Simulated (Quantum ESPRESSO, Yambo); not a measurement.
# ZrS2 (P-3m1): G0W0 with Yambo, start to end, part 2 of 3

How does a plane-wave GW calculation on ZrS2 (P-3m1) run from the first input to the gap?

Quantum ESPRESSO 7.5 and Yambo 5.3.0; PBE and many-body steps on it, plane waves. Known limits of the many-body steps: not at the basis limit; no spin-orbit coupling.

So far. Step 2 (Ground state): The gap is indirect, with the least direct gap 0.56 eV higher. Step 3 (Bands along the symmetry lines): The gap is 1.023 eV, −0.046 eV from the run before at this level.

**4. Empty states on the mesh, 6×6×4 mesh, 117 bands**

Level of this step: DFT, PBE, plane waves, norm-conserving pseudopotentials (Quantum ESPRESSO).

The sums over transitions need many empty states on a uniform mesh; this step solves for them.

Contents of pw.in:

```
&control
  calculation = 'nscf'
  prefix = 'x'
  outdir = 'o'
  pseudo_dir = 'pseudo'
/
&system
  ibrav = 0
  nat = 3
  ntyp = 2
  ecutwfc = 58.0
  nbnd = 117
  force_symmorphic = .true.
/
&electrons
  conv_thr = 1e-9
  electron_maxstep = 80
  diago_full_acc = .true.
  diago_thr_init = 5e-6
/
ATOMIC_SPECIES
  Zr 91.224 Zr.upf
  S 32.06 S.upf
CELL_PARAMETERS angstrom
  3.6913825498 0.0000000000 0.0000000000
  -1.8456912749 3.1968310632 0.0000000000
  0.0000000000 0.0000000000 6.0410770100
ATOMIC_POSITIONS crystal
  Zr 0.0000000000 0.0000000000 0.0000000000
  S 0.6666666667 0.3333333333 0.7620900300
  S 0.3333333333 0.6666666667 0.2379099700
K_POINTS automatic
  6 6 4 0 0 0
```

Command:

```console
OMP_NUM_THREADS=1 mpirun -n 4 pw.x -nk 4 -in pw.in > pw.out
```

The log of the run:

```text
[banner, memory and clock lines left out]
Program PWSCF v.7.5 starts

     Atomic positions and unit cell read from directory:
     o/x.save/

     Message from routine setup:
     using ibrav=0 with symmetry is DISCOURAGED, use correct ibrav instead

     G-vector sticks info

     bravais-lattice index     =            0
     lattice parameter (alat)  =       6.9757  a.u.
     unit-cell volume          =     481.0827 (a.u.)^3
     number of atoms/cell      =            3
     number of atomic types    =            2
     number of electrons       =        24.00
     number of Kohn-Sham states=          117
     kinetic-energy cutoff     =      58.0000  Ry
     charge density cutoff     =     232.0000  Ry
     Exchange-correlation= PBE
                           (   1   4   3   4   0   0   0)

     celldm(1)=   6.975702  celldm(2)=   0.000000  celldm(3)=   0.000000
     celldm(4)=   0.000000  celldm(5)=   0.000000  celldm(6)=   0.000000

     crystal axes: (cart. coord. in units of alat)
               a(1) = (   1.000000   0.000000   0.000000 )
               a(2) = (  -0.500000   0.866025   0.000000 )
               a(3) = (   0.000000   0.000000   1.636535 )

     reciprocal axes: (cart. coord. in units 2 pi/alat)
               b(1) = (  1.000000  0.577350 -0.000000 )
               b(2) = (  0.000000  1.154701  0.000000 )
               b(3) = (  0.000000 -0.000000  0.611047 )
     Pseudo is Norm-conserving + core correction, Zval = 12.0
     Generated using ONCVPSP code by D. R. Hamann
     Using radial grid of 1622 points,  6 beta functions with:
     Pseudo is Norm-conserving + core correction, Zval =  6.0
     Generated using ONCVPSP code by D. R. Hamann
     Using radial grid of 1146 points,  6 beta functions with:
     Zr               12.00    91.22400     Zr( 1.00)
     S                 6.00    32.06000     S ( 1.00)

     12 Sym. Ops., with inversion, found

   Cartesian axes

     site n.     atom                  positions (alat units)
         1        Zr     tau(   1) = (   0.0000000   0.0000000   0.0000000  )
         2        S      tau(   2) = (   0.5000000   0.2886751   1.2471871  )
         3        S      tau(   3) = (  -0.0000000   0.5773503   0.3893480  )

     number of k points=    24
                       cart. coord. in units 2pi/alat
        k(    1) = (   0.0000000   0.0000000   0.0000000), wk =   0.0138889
        k(    2) = (   0.0000000   0.0000000   0.1527618), wk =   0.0277778
        k(    3) = (   0.0000000   0.0000000  -0.3055235), wk =   0.0138889
[...]
[... 12 further rows ...]
        k(   23) = (   0.0000000   0.3849002  -0.1527618), wk =   0.0833333
        k(   24) = (  -0.1666667   0.4811252  -0.1527618), wk =   0.1666667

     Dense  grid:    28651 G-vectors     FFT dimensions: (  36,  36,  60)

     The potential is recalculated from file :
     o/x.save/charge-density

     Starting wfcs are   18 randomized atomic wfcs +   99 random wfcs

     Band Structure Calculation

     End of band structure calculation

          k = 0.0000 0.0000 0.0000 (  3633 PWs)   bands (ev):

   -42.5191 -20.5768 -20.4289 -20.4289  -6.0855  -4.6907   2.2840   3.7141
     3.7141   6.3994   6.3994   6.4410   8.0688   8.0688   8.9109  11.4832
    11.4832  12.2539  12.3868  16.0600  16.0600  18.1980  19.2699  20.3832
[...]
[... 3 further rows ...]
[...]
71.0132  71.0132  71.4940  71.4940  73.3988

          k = 0.0000 0.0000 0.1528 (  3598 PWs)   bands (ev):

[...]
[... 3 further rows ...]
[...]
69.8645  70.1300  70.1300  71.7703  72.6175

          k = 0.0000 0.0000-0.3055 (  3616 PWs)   bands (ev):

[...]
52.2101  52.2101  52.7118  52.8142  52.8142  53.5921  53.8498  55.7779
     [... 3 further rows ...]
    65.2624  65.5063  66.0824  66.0824  66.3931  67.1798  68.7208  68.7208
    69.0544  70.2026  70.7232  70.7232  71.1454

          k = 0.0000 0.1925 0.0000 (  3585 PWs)   bands (ev):

     [... further k-points ...]

     highest occupied, lowest unoccupied level (ev):     6.4410    7.5104

     XML data file, pseudopotentials, collected wavefunctions
```

It took 22 s on 4 MPI ranks of Arm Neoverse V1, shared host; peak memory 0.34 GiB.

This step gave:

```yaml
gap: 1.069 eV
k_of_the_valence_top: 0, 0, 0
k_of_the_conduction_bottom: 0, -0.5, -0.5
least_direct_gap: 1.628 eV
k_points_computed: 24
lowest_point_of_the_top_converged_band_above_the_valence_top: 64.7044 eV
```

On this mesh the gap is 1.069 eV.

**5. Conversion and set-up**

This step: Yambo 5.3.0; conversion and set-up on PBE, plane waves, norm-conserving pseudopotentials.

The states are converted to the many-body program's format and the q mesh is built.

Command:

```console
(cd o/x.save; p2y > p2y.log; mv SAVE ../..); yambo > setup.log
```

The log of the run:

```text
 Yambo, version 5.3.0

 [02] CORE Variables Setup
 =========================

  [02.01] Unit cells
  ==================

  Cell kind             :  HCP
  Atoms in the cell     :  Zr  S
  number of Zr atoms    :  1
  number of S  atoms    :  2

  List of atomic masses
  Mass of Zr    :  91.22400
  Mass of S     :  32.06000

  List of atomic coordinates    : [cc]
  Zr1       :  0.000000  0.000000  0.000000  order 1
  S1       :  3.487851  2.013712  8.700005  order 2
  S2       : -0.34879E-09   4.0274       2.7160      order 3

  Alat factors          :   6.97570   6.04114  11.41598 [a.u.]
  Direct lattice volume :  481.0827 [a.u.]
  Direct lattice vectors:  A[ 1 ]  A[ 2 ]  A[ 3 ]
   A[ 1 ]:  1.000000  0.000000  0.000000  [iru]
   6.975702  0.000000  0.000000  [cc]
   A[ 2 ]: -0.500000  1.000000  0.000000  [iru]
  -3.487851  6.041135  0.000000  [cc]
   A[ 3 ]:  0.000000  0.000000  1.000000  [iru]
    0.00000   0.00000  11.41598  [cc]

  Recip. lattice volume :  0.515608 [a.u.]
  Recip. lattice vectors:  B[ 1 ]  B[ 2 ]  B[ 3 ]
   B[ 1 ]:  1.000000  0.500000  0.000000  [iku]
   0.900724  0.520033 -0.000000  [cc]
   B[ 2 ]:  0.000000  1.000000  0.000000  [iku]
   0.000000  1.040067  0.000000  [cc]
   B[ 3 ]:  0.000000  0.000000  1.000000  [iku]
   0.000000 -0.000000  0.550385  [cc]

  [02.02] Symmetries
  ==================

  Inversion symmetry    : yes
  Spatial inversion     : yes
  Inversion index       :   7
  K-space Time-reversal : no
  Magnetic symmetries   : no
  Group table correct   : yes
  Symmetries units      :  [cc]

   [S  1]:   1.0000       0.0000       0.0000     -0.49335E-17   1.0000       0.0000       0.0000       0.0000       1.0000
   [S  2]:   1.0000       0.0000       0.0000     -0.49335E-17  -1.0000       0.0000       0.0000       0.0000      -1.0000
   [S  3]: -0.500000  0.866025  0.000000 -0.866025 -0.500000  0.000000  0.000000  0.000000  1.000000
[...]
[S 11]:  0.500000  0.866025  0.000000  0.866025 -0.500000  0.000000  0.000000  0.000000  1.000000
   [S 12]:  0.500000 -0.866025  0.000000 -0.866025 -0.500000  0.000000  0.000000  0.000000  1.000000

  [02.03] Reciprocal space
  ========================

  nG shells         :  1393
  nG charge         :  28651
  nG WFs            :   4537
  nC WFs            :   3633
  G-vecs. in first 80 shells:  [ Number ]
     1    3    9   11   23   35   37   43   55
    67   73   85   97   99  111  123  135  147
   159  161  185  197  209  233  245  251  263
[...]
941   953   965   989   991  1003  1015  1039
  ...
  Shell energy in first 80 shells:  [ mHa ]
[...]
9238.71      9259.76      9454.70      9585.11      9693.56      10017.1      10234.4      10276.5      10277.0
    10320.5      10428.0      10817.9      10882.4      11077.3      11207.7      11316.2      11358.3      11509.7
[...]
K [14]         [rlu]:  0.166667  0.166667  0.250000
         WF components:   3605
  [... 9 further k-points ...]
  K [24]         [rlu]: -0.166667  0.500000 -0.250000
         WF components:   3584

  [02.05] Energies & Occupations
  ==============================

  [X] === General ===
  [X] Electronic Temperature                        :  0.000000  0.000000 [eV K]
  [X] Bosonic    Temperature                        :  0.000000  0.000000 [eV K]
  [X] Finite Temperature mode                       : no
  [X] El. density                                   :  0.33666E+24 [cm-3]
  [X] Fermi Level                                   :  6.440968 [eV]

  [X] === Gaps and Widths ===
  [X] Conduction Band Min                           :  1.069428 [eV]
  [X] Valence Band Max                              :  0.000000 [eV]
  [X] Filled Bands                                  :  12
  [X] Empty Bands                                   :   13  117
  [X] Direct Gap                                    :  1.627830 [eV]
  [X] Direct Gap localized at k                     :  1
  [X] Indirect Gap                                  :  1.069428 [eV]
  [X] Indirect Gap between kpts                     :   1  12
  [X] Last valence band width                       :  1.702108 [eV]
  [X] 1st conduction band width                     :  1.263477 [eV]

  E @ K [ 1]:  [eV]
  -48.96003 -27.01775 -26.86983 -26.86983 -12.52645 -11.13167  -4.15692  -2.72686
[...]
occ @ K [ 1]
[...]
E @ K [ 2]:  [eV]
[...]
occ @ K [ 2]
[...]
E @ K [ 3]:  [eV]
[...]
occ @ K [ 3]
[...]
E @ K [ 8]:  [eV]
[...]
occ @ K [ 8]
[...]
E @ K [ 9]:  [eV]
[...]
occ @ K [ 9]
[...]
E @ K [10]:  [eV]
[...]
occ @ K [10]
[...]
E @ K [11]:  [eV]
[...]
occ @ K [11]
[...]
E @ K [12]:  [eV]
[...]
occ @ K [12]
[...]
E @ K [13]:  [eV]
[...]
occ @ K [13]
[...]
E @ K [14]:  [eV]
[...]
occ @ K [14]
[...]
[... 9 further k-points ...]
  E @ K [24]:  [eV]
[...]
occ @ K [24]
[...]
2.000000  2.000000  2.000000  2.000000  0.000000  0.000000  0.000000  0.000000
   0.000000  0.000000  0.000000  0.000000  0.000000  0.000000  0.000000  0.000000

 [03] Transferred momenta grid and indexing
 ==========================================

 IBZ Q-points                                      :  24
 BZ  Q-points                                      :  144

 K/Q-points units:
 rlu = crystal or reduced units; cc = cartesian coordinates; iku = interal k-units

 Q [ 1]         [rlu]:  0.000000  0.000000  0.000000
 Q [ 2]         [rlu]:  0.000000  0.000000  0.250000
 Q [ 3]         [rlu]:  0.000000  0.000000 -0.500000
[...]
Q [ 8]         [rlu]: -0.18989E-17  0.33333      0.25000
 Q [ 9]         [rlu]: -0.18989E-17  0.33333     -0.50000
 Q [10]         [rlu]:  0.28483E-17 -0.50000       0.0000
     [... 12 further rows ...]
 Q [23]         [rlu]: -0.18989E-17  0.33333     -0.25000
 Q [24]         [rlu]: -0.166667  0.500000 -0.250000

  [03.01] X indexes
  =================

   [03.01.01] Sigma indexes
   ========================

 [06] Game Over & Game summary
```

[end of part 2 of 3]

[Paths, hosts, dates, memory and timing lines, banners, echoed tables and standing remarks are left out of the program output.]

[Logs are printed without paths, hosts, clocks, repeated set-up lines and the standing remarks that a program may print on its own settings, such as how far it seeks lower states.]

[Runs of the session that timed out or met a known fault of the program may be left out.]

[Hosts, paths, dates, database ids (printed as entryN), source tags and the programs' standing remarks are cut or masked in the printed files.]
